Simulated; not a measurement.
Rows from a G0W0 calculation on GaSe (P6_3/mmc) (G0W0 on PBE, plane waves, PAW; 6×6×2 mesh, 1569 empty bands, screening to 234 eV, hard PAW files), in eV. Spin-orbit coupling is left out.

The database entry behind the starting cell differs from later determinations by our own check (a about 0.4 % short), so it need not match the best structure at ambient conditions.

```csv
row,Σx,Σc,Vxc,Z
A,-15.88,1.42,-13.59,0.76
B,-10.80,-4.07,-15.00,0.78
C,-9.39,-3.71,-13.18,0.79
D,-17.01,0.88,-15.31,0.77
E,-10.77,-3.84,-14.72,0.79
F,-7.98,-3.59,-11.51,0.79
```

Which rows are filled states and which are empty ones, and how can one tell?

Filled: A and D. Empty: B, C, E and F. The sign of Σc tells: for a filled state bare exchange, which holds its interaction with itself, lies below Vxc (Σx − Vxc is -1.7 eV or lower here) and screening gives part back as a positive Σc. For an empty state Σx lies above Vxc (+3.5 eV or more) and the Coulomb hole leaves Σc negative.

Cost of the run (G0W0, PBE, GaSe, 8 atoms, k-mesh 6×6×2, cutoff 1020 eV, 1569 empty bands, screening cutoff 234 eV, contour deformation): 3.5 min of wall time on 1 × NVIDIA H100 80GB HBM3 (shared by up to 3 runs) with 3 threads of AMD EPYC 7R13 (Zen 3), shared host.

[Paths, hosts, dates, memory and timing lines, banners, echoed tables and standing remarks are left out of the program output.]

[Logs are printed without paths, hosts, clocks, repeated set-up lines and the standing remarks that a program may print on its own settings, such as how far it seeks lower states.]

[Runs of the session that timed out or met a known fault of the program may be left out.]

[Cells called generated may have been cut or substituted from an entry of the Crystallography Open Database or the Materials Project.]

[Hosts, paths, dates, database ids (printed as entryN), source tags and the programs' standing remarks are cut or masked in the printed files.]
